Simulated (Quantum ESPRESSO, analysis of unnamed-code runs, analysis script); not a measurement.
# Al2O3 (R-3c):V_O, transition levels from a 80-atom cell (Quantum ESPRESSO)

At which Fermi levels does V_O in Al2O3 (R-3c) change its charge? Model: a cell of 80 host atoms with 1 O taken out.

Program: Quantum ESPRESSO 7.5. Level of theory: Quantum ESPRESSO plane-wave DFT, PBEsol, GBRV 1.5 PBEsol potentials. Results are calculated unless marked as measured.

### Step 1. Set-up

The cell holds 79 atoms: 32 Al and 47 O. Its edges and angles: a = 10.292 Å, b = 10.292 Å, c = 10.292 Å, α = 55.4°, β = 55.4°, γ = 55.4°. It derives from Al2O3 (space group R-3c). Nearest the centre at fractional (0.625, 0.278, 0.472): Al2 at 1.86 Å, Al41 at 1.86 Å, Al52 at 1.98 Å, Al53 at 1.98 Å, O79 at 2.53 Å, O16 at 2.53 Å, O57 at 2.63 Å, O18 at 2.63 Å.

Coordinates:

```xyz
79
Lattice="4.7800 2.7597 8.6863 -4.7800 2.7597 8.6863 0.0000 -5.5194 8.6863" Properties=species:S:1:pos:R:3 pbc="T T T"
Al    0.0000    0.0000    8.4418
Al    0.0000    0.0000   11.1023
Al    0.0000    0.0000    1.9271
Al    0.0000    0.0000    4.5876
O     0.9281   -1.3799    5.4289
O     1.6590    0.1138    7.6005
O    -1.6590   -0.1138    5.4289
O     0.7310    1.4937    5.4289
O    -0.7310   -1.4937    7.6005
O    -0.9281    1.3799    7.6005
Al    0.0000   -2.7597   12.7850
Al    0.0000   -2.7597   15.4455
Al    0.0000   -2.7597    6.2703
Al    0.0000   -2.7597    8.9307
O     0.9281   -4.1396    9.7721
O     1.6590   -2.6459   11.9436
O    -1.6590   -2.8735    9.7721
O     0.7310   -1.2661    9.7721
O    -0.7310   -4.2534   11.9436
O    -0.9281   -1.3799   11.9436
Al   -2.3900    1.3799   12.7850
Al   -2.3900    1.3799   15.4455
Al   -2.3900    1.3799    6.2703
Al   -2.3900    1.3799    8.9307
O    -1.4619    0.0000    9.7721
O    -0.7310    1.4937   11.9436
O    -4.0490    1.2661    9.7721
O    -1.6590    2.8735    9.7721
O    -3.1210   -0.1138   11.9436
O    -3.3181    2.7597   11.9436
Al   -2.3900   -1.3799   17.1281
Al   -2.3900   -1.3799   19.7886
Al   -2.3900   -1.3799   10.6134
Al   -2.3900   -1.3799   13.2739
O    -1.4619   -2.7597   14.1152
O    -0.7310   -1.2661   16.2868
O    -4.0490   -1.4937   14.1152
O    -1.6590    0.1138   14.1152
O    -3.1210   -2.8735   16.2868
O    -3.3181    0.0000   16.2868
Al    2.3900    1.3799   12.7850
Al    2.3900    1.3799   15.4455
Al    2.3900    1.3799    6.2703
Al    2.3900    1.3799    8.9307
O     3.3181    0.0000    9.7721
O     4.0490    1.4937   11.9436
O     0.7310    1.2661    9.7721
O     3.1210    2.8735    9.7721
O     1.4619    2.7597   11.9436
Al    2.3900   -1.3799   17.1281
Al    2.3900   -1.3799   19.7886
Al    2.3900   -1.3799   10.6134
Al    2.3900   -1.3799   13.2739
O     3.3181   -2.7597   14.1152
O     4.0490   -1.2661   16.2868
O     0.7310   -1.4937   14.1152
O     3.1210    0.1138   14.1152
O     1.6590   -2.8735   16.2868
O     1.4619    0.0000   16.2868
Al    0.0000    2.7597   17.1281
Al    0.0000    2.7597   19.7886
Al    0.0000    2.7597   10.6134
Al    0.0000    2.7597   13.2739
O     0.9281    1.3799   14.1152
O     1.6590    2.8735   16.2868
O    -1.6590    2.6459   14.1152
O     0.7310    4.2534   14.1152
O    -0.7310    1.2661   16.2868
O    -0.9281    4.1396   16.2868
Al    0.0000    0.0000   21.4713
Al    0.0000    0.0000   24.1317
Al    0.0000    0.0000   14.9565
Al    0.0000    0.0000   17.6170
O     0.9281   -1.3799   18.4584
O     1.6590    0.1138   20.6299
O    -1.6590   -0.1138   18.4584
O     0.7310    1.4937   18.4584
O    -0.7310   -1.4937   20.6299
O    -0.9281    1.3799   20.6299
```

Known beforehand: the electronic dielectric constant, (3.30, 3.30, 3.26) along x, y and z, and the static one, (9.71, 9.71, 11.85) along x, y and z, from a response run on this crystal (DFPT, PBEsol, ph.x of Quantum ESPRESSO) at that run's own cell.

The cell's shortest repeat is 9.6 Å.

### Step 2. Quantum ESPRESSO: the charge states

Each charge needs its own total energy at its own relaxed structure. These runs start from structures relaxed at a lower cutoff in the same cell. A uniform background keeps charged cells neutral.

Method: Quantum ESPRESSO plane-wave DFT, PBEsol, GBRV 1.5 PBEsol potentials. One state in full; the table below says how the others differ.

The input, pw.in:

```
&CONTROL
  calculation = 'relax'
  prefix = 'pwscf'
  outdir = './tmp'
  pseudo_dir = './pseudo'
  tprnfor = .true.
  disk_io = 'low'
  nstep = 70
  forc_conv_thr = 0.00097
  etot_conv_thr = 0.0001
/
&SYSTEM
  ibrav = 0
  nat = 79
  ntyp = 2
  ecutwfc = 40
  ecutrho = 324
  nbnd = 192
  occupations = 'fixed'
  tot_charge = 2
  nosym = .true.
/
&ELECTRONS
  conv_thr = 8d-08
  electron_maxstep = 100
  mixing_beta = 0.5
/
&IONS
  ion_dynamics = 'bfgs'
/
ATOMIC_SPECIES
Al    26.9815 al_pbesol_v1.uspp.F.UPF
O     15.9990 o_pbesol_v1.2.uspp.F.UPF
CELL_PARAMETERS angstrom
   4.7799813494    2.7597235716    8.6862846280
  -4.7799813494    2.7597235716    8.6862846280
   0.0000000000   -5.5194471434    8.6862846280
ATOMIC_POSITIONS crystal
Al     0.3217824467    0.3212948715    0.3210611801
Al     0.3961030184    0.4465857200    0.4181173530
[... 13 atom lines left out ...]
O      0.4792131199    0.1298311892    0.7644130478
[... 1 atom line left out ...]
O      0.3797599763    0.2254391934    0.5264580046
[... 22 atom lines left out ...]
Al     0.8543914737    0.3315262834    0.3030938179
[... 3 atom lines left out ...]
O      0.7177328662    0.0369945073    0.3782101124
[... 1 atom line left out ...]
O      0.5276508466    0.3756331195    0.2287572126
[... 4 atom lines left out ...]
Al     0.5675127917    0.0554849374    0.5845762140
Al     0.6828859823    0.1650802216    0.6941782453
[... 2 atom lines left out ...]
O      0.5327505693    0.3714798032    0.7125517379
O      0.8706492286    0.2232522367    0.5241867637
[... 6 atom lines left out ...]
O      0.7229326415    0.5210256567    0.3739251927
[... 14 atom lines left out ...]
O      0.7712427335    0.9852687354    0.6198120845
K_POINTS crystal
1
0.25 0.25 0.25 1.0
```

The input, pp_potential.in:

```
&INPUTPP
  prefix = 'pwscf'
  outdir = './tmp'
  filplot = 'potential.dat'
  plot_num = 11
/
&PLOT
  nfile = 1
  filepp(1) = 'potential.dat'
  iflag = 3
  output_format = 6
  fileout = 'potential.cube'
/
```

Command:

```sh
OMP_NUM_THREADS=1 mpirun -n 8 pw.x -in pw.in > pw.out
OMP_NUM_THREADS=1 mpirun -n 8 pp.x -in pp_potential.in > pp_potential.out
```

The program printed:

```text
[shortened: banners, details of potentials and solvers, and blank lines are left out]
     one sub-group per band group will be used
     scalapack distributed-memory algorithm (size of sub-group:  2*  2 procs)
     bravais-lattice index     =            0
     lattice parameter (alat)  =      19.4482  a.u.
     unit-cell volume          =    4639.5269 (a.u.)^3
     number of atoms/cell      =           79
     number of atomic types    =            2
     number of electrons       =       376.00
     number of Kohn-Sham states=          192
     kinetic-energy cutoff     =      40.0000  Ry
     charge density cutoff     =     324.0000  Ry
     scf convergence threshold =      8.0E-08
     mixing beta               =       0.5000
     number of iterations used =            8  plain     mixing
     energy convergence thresh.=      1.0E-04
     force convergence thresh. =      9.7E-04
     Exchange-correlation= SLA  PW   PSX  PSC
                           (   1   4  10   8   0   0   0)
     nstep                     =           70
     crystal axes: (cart. coord. in units of alat)
               a(1) = (   0.464457   0.268155   0.844022 )
               a(2) = (  -0.464457   0.268155   0.844022 )
               a(3) = (   0.000000  -0.536309   0.844022 )
     PseudoPot. # 1 for Al read from file:
     al_pbesol_v1.uspp.F.UPF
     Pseudo is Ultrasoft + core correction, Zval =  3.0
[...]
PseudoPot. # 2 for O  read from file:
     o_pbesol_v1.2.uspp.F.UPF
     Pseudo is Ultrasoft + core correction, Zval =  6.0
[...]
atomic species   valence    mass     pseudopotential
     Al                3.00    26.98150     Al( 1.00)
[...]
k = 0.0000 0.0000 0.2962 ( 19818 PWs)   bands (ev):
   -11.6733 -11.1715 -10.8173 -10.7452 -10.6674 -10.6467 -10.5974 -10.5853
[...]
highest occupied, lowest unoccupied level (ev):     7.3001   11.0064
!    total energy              =   -1740.18060522 Ry
     estimated scf accuracy    <          5.9E-09 Ry
[...]
convergence has been achieved in  10 iterations
     Forces acting on atoms (cartesian axes, Ry/au):
     atom    1 type  1   force =    -0.00008123    0.00003672    0.00001411
[...]
Total force =     0.009471     Total SCF correction =     0.000092
[...]
number of scf cycles    =   1
     number of bfgs steps    =   0
     energy             new  =   -1740.1806052219 Ry
     new trust radius        =       0.0022438410 bohr
[...]
ATOMIC_POSITIONS (crystal)
Al               0.3217794103        0.3213008281        0.3210591198
[...]
Self-consistent Calculation
[...]
k = 0.0000 0.0000 0.2962 ( 19818 PWs)   bands (ev):
   -11.6723 -11.1705 -10.8158 -10.7435 -10.6658 -10.6451 -10.5956 -10.5840
[...]
highest occupied, lowest unoccupied level (ev):     7.2991   11.0001
!    total energy              =   -1740.18072041 Ry
[...]
convergence has been achieved in   6 iterations
     Forces acting on atoms (cartesian axes, Ry/au):
     atom    1 type  1   force =     0.00008964    0.00002617    0.00003796
[...]
Total force =     0.002919     Total SCF correction =     0.000028
[...]
bfgs converged in   3 scf cycles and   2 bfgs steps
[...]
End of BFGS Geometry Optimization
     Final energy             =   -1740.1807204139 Ry
[...]
ATOMIC_POSITIONS (crystal)
Al               0.3217874939        0.3212967153        0.3210630588
[...]
JOB DONE.
```

Wall time 92 s (8 MPI ranks of Arm Neoverse V1, shared host); peak memory 2.3 GiB; 12 min of CPU time.

The runs, on 8 MPI ranks of Arm Neoverse V1, shared host:

| charge | moment held (μB) | k-points | occupations | outcome | force calls | largest force component (eV/Å) | time |
| --- | --- | --- | --- | --- | --- | --- | --- |
| +2 | no spin | one point at (¼, ¼, ¼) | fixed | converged | 3 | 0.017 | 92 s |
| 0 | no spin | one point at (¼, ¼, ¼) | fixed | converged | 3 | 0.014 | 93 s |
| +1 | 1 | one point at (¼, ¼, ¼) | fixed | converged | 3 | 0.012 | 3.1 min |

### Step 3. Corrections and levels

A charged cell interacts with its periodic copies and the background. The energy of a point charge, screened by the host's static dielectric constant, removes the leading part. The potential at far atoms (Gaussian weight of 0.7 Å), less the host's and less the model's, gives a shift, which enters times the charge.

The host is the defect-free supercell at the same k-points; band edges come from the unit cell, dense mesh. Chemical potentials: Al (fcc) and O (O2 molecule), in the same program.

Quantum ESPRESSO, by state, in eV:

| charge | moment (μB) | energy over the host, electrons at the valence top | point-charge term | shift at far sites | its spread | correction |
| --- | --- | --- | --- | --- | --- | --- |
| +2 | 0 | 437.642 | 0.908 | -0.204 | 0.084 | 0.501 |
| 0 | 0 | 443.273 | 0.000 | -0.107 | 0.017 | 0.000 |
| +1 | 1 | 440.440 | 0.227 | -0.157 | 0.036 | 0.070 |

Potentials at atomic sites for charge +2, some of the atoms:

| atom | distance from the model charge, at the starting site (Å) | potential less the host's (eV) | point-charge model (eV) |
| --- | --- | --- | --- |
| Al2 | 2.148 | -0.567 | -0.407 |
| O79 | 2.428 | -0.102 | -0.251 |
| O47 | 2.672 | -0.161 | -0.215 |
| O46 | 2.876 | -0.129 | -0.101 |
| Al63 | 3.585 | -0.040 | 0.036 |
| O7 | 3.906 | -0.570 | 0.073 |
| Al32 | 4.205 | -0.120 | 0.110 |
| Al13 | 4.343 | -0.001 | 0.109 |
| O8 | 4.522 | -0.124 | 0.124 |
| O27 | 4.605 | 0.002 | 0.146 |
| O19 | 4.759 | 0.025 | 0.114 |
| O17 | 4.834 | -0.041 | 0.139 |
| O69 | 5.062 | -0.038 | 0.151 |
| O68 | 5.133 | -0.010 | 0.117 |
| Al24 | 5.297 | -0.035 | 0.182 |
| O75 | 5.406 | -0.171 | 0.151 |

Levels between the charges obtained, the lowest state of each, in eV from the valence top:

| level | corrected | uncorrected |
| --- | --- | --- |
| (+2/+1) | 2.368 | 2.798 |
| (+1/0) | 2.763 | 2.833 |

Limit set by the element alone; other compounds of these elements are not counted. Chemical potentials from the elements' reference states: Al 0.00 eV, O -5.17 eV. Formation energy by charge state (Al-rich; gap 5.99 eV):

| charge | at valence top (eV) | at conduction bottom (eV) | correction included (eV) |
| --- | --- | --- | --- |
| +2 | -3.48 | 8.50 | 0.50 |
| +1 | -1.11 | 4.88 | 0.07 |
| 0 | 1.66 | 1.66 | 0.00 |

```json
{"Fermi level (eV)": "0.00", "lowest formation energy (eV)": "-3.48"}
{"Fermi level (eV)": "0.54", "lowest formation energy (eV)": "-2.39"}
{"Fermi level (eV)": "1.09", "lowest formation energy (eV)": "-1.30"}
{"Fermi level (eV)": "1.63", "lowest formation energy (eV)": "-0.21"}
{"Fermi level (eV)": "2.18", "lowest formation energy (eV)": "0.88"}
{"Fermi level (eV)": "2.72", "lowest formation energy (eV)": "1.61"}
{"Fermi level (eV)": "3.27", "lowest formation energy (eV)": "1.66"}
{"Fermi level (eV)": "3.81", "lowest formation energy (eV)": "1.66"}
{"Fermi level (eV)": "4.36", "lowest formation energy (eV)": "1.66"}
{"Fermi level (eV)": "4.90", "lowest formation energy (eV)": "1.66"}
{"Fermi level (eV)": "5.44", "lowest formation energy (eV)": "1.66"}
{"Fermi level (eV)": "5.99", "lowest formation energy (eV)": "1.66"}
```

Limit set by the element alone; other compounds of these elements are not counted. Chemical potentials from the elements' reference states: O 0.00 eV, Al -7.75 eV. Formation energies (O-rich), with the Fermi level at the valence top and at the conduction bottom (gap 5.99 eV):

| charge | at valence top (eV) | at conduction bottom (eV) | correction included (eV) |
| --- | --- | --- | --- |
| +2 | 1.69 | 13.67 | 0.50 |
| +1 | 4.06 | 10.05 | 0.07 |
| 0 | 6.82 | 6.82 | 0.00 |

Fermi level (eV), lowest formation energy (eV) and a bar from the least value:
```
     0.00       1.69 
     0.54       2.78 ######
     1.09       3.87 #############
     1.63       4.96 ###################
     2.18       6.04 #########################
     2.72       6.78 ##############################
     3.27       6.82 ##############################
     3.81       6.82 ##############################
     4.36       6.82 ##############################
     4.90       6.82 ##############################
     5.44       6.82 ##############################
     5.99       6.82 ##############################
```

### Step 4. Results

```
gap of the host                                                                                            : 5.99 eV
level (plus 2/plus 1)                                                                                      : 2.37 eV above the valence top
level (plus 1/0)                                                                                           : 2.76 eV above the valence top
formation energy at charge plus 2, Fermi level at the valence top, the exchanged atoms from their elements : 1.69 eV
formation energy at charge plus 1, Fermi level at the valence top, the exchanged atoms from their elements : 4.06 eV
formation energy at charge 0, Fermi level at the valence top, the exchanged atoms from their elements      : 6.82 eV
```

In words: With Quantum ESPRESSO, V_O has (+2/+1) at 2.37 and (+1/0) at 2.76 eV above the valence top, in a gap of 5.99 eV (charges 0 to +2 were run). The largest correction, 0.501 eV at charge +2, is 0.908 eV from the point charge and -0.408 eV from the shift. The potential shift scatters over the far sites; times the charge that is up to 0.17 eV, a measure of how far the corrections hold. Under Al-rich conditions the lowest formation energy of the charges run is negative for Fermi levels from 0.00 to 1.74 eV. The elemental reference is the O2 molecule, taken at 0 K, with no correction of the binding and no zero-point energy. What this leaves open: one k-point off the zone centre stands for the whole zone; PBEsol makes the gap too small and tends to spread out bound carriers.

[Logs are printed without paths, hosts, clocks, repeated set-up lines and the standing remarks that a program may print on its own settings, such as how far it seeks lower states.]

[Hosts, paths, dates, database ids (printed as entryN), source tags and the programs' standing remarks are cut or masked in the printed files.]

[Where a table of states has a column of steps, it counts the stored structures, which are thinned; the runs took as many ionic steps or more.]

[For some hosts the program warned that the k-mesh of the response run may be too coarse for force constants and the static dielectric constant; such warnings are not shown here.]
